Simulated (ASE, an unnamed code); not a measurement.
**What do other settings change for ThSiO4 (I4_1/amd) (48 atoms)?**

The cell holds 48 atoms: 8 Th, 8 Si and 32 O. Cell: a = 7.148 Å, b = 7.148 Å, c = 12.618 Å, α = 90.0°, β = 90.0°, γ = 90.0°. It derives from ThSiO4 (I4_1/amd), repeated 1×1×2. ThSiO4, space group I4_1/amd, structure from the Crystallography Open Database, 1 x 1 x 2 conventional cells; every coordinate displaced by a Gaussian of 0.02 Å.

Geometry: as built.

Reference run: Kohn-Sham DFT, PBE, norm-conserving pseudopotentials, plane waves (unnamed code), cutoff 1142.88 eV, k-mesh 2×2×1, fixed occupations.

| Quantity | Value |
| --- | --- |
| r.m.s. force component | 3.708 eV/Å |
| pressure | 18.14 GPa |
| gap (highest filled to lowest empty level) | 3.842 eV |
| SCF cycles | 12 |
| time | 4 min on 4 threads of AMD EPYC 7571, shared host |

Variants, in no order:
A. dispersion D3(BJ)
B. cutoff 685 eV
C. support functions medium
D. cutoff 913 eV
E. Γ point alone

**Question.** Rank the variants by how far their forces lie from the reference's, least first.

C, D, A, B, E.

| variant | Δ force, r.m.s. (meV/Å) | share of r.m.s. force (%) |
| --- | --- | --- |
| C. support functions medium | 0.442 | 0.0119 |
| D. cutoff 913 eV | 1.15 | 0.031 |
| A. dispersion D3(BJ) | 3.61 | 0.0973 |
| B. cutoff 685 eV | 40.8 | 1.10 |
| E. Γ point alone | 173 | 4.65 |

[Hosts, paths, dates, database ids (printed as entryN), source tags and the programs' standing remarks are cut or masked in the printed files.]
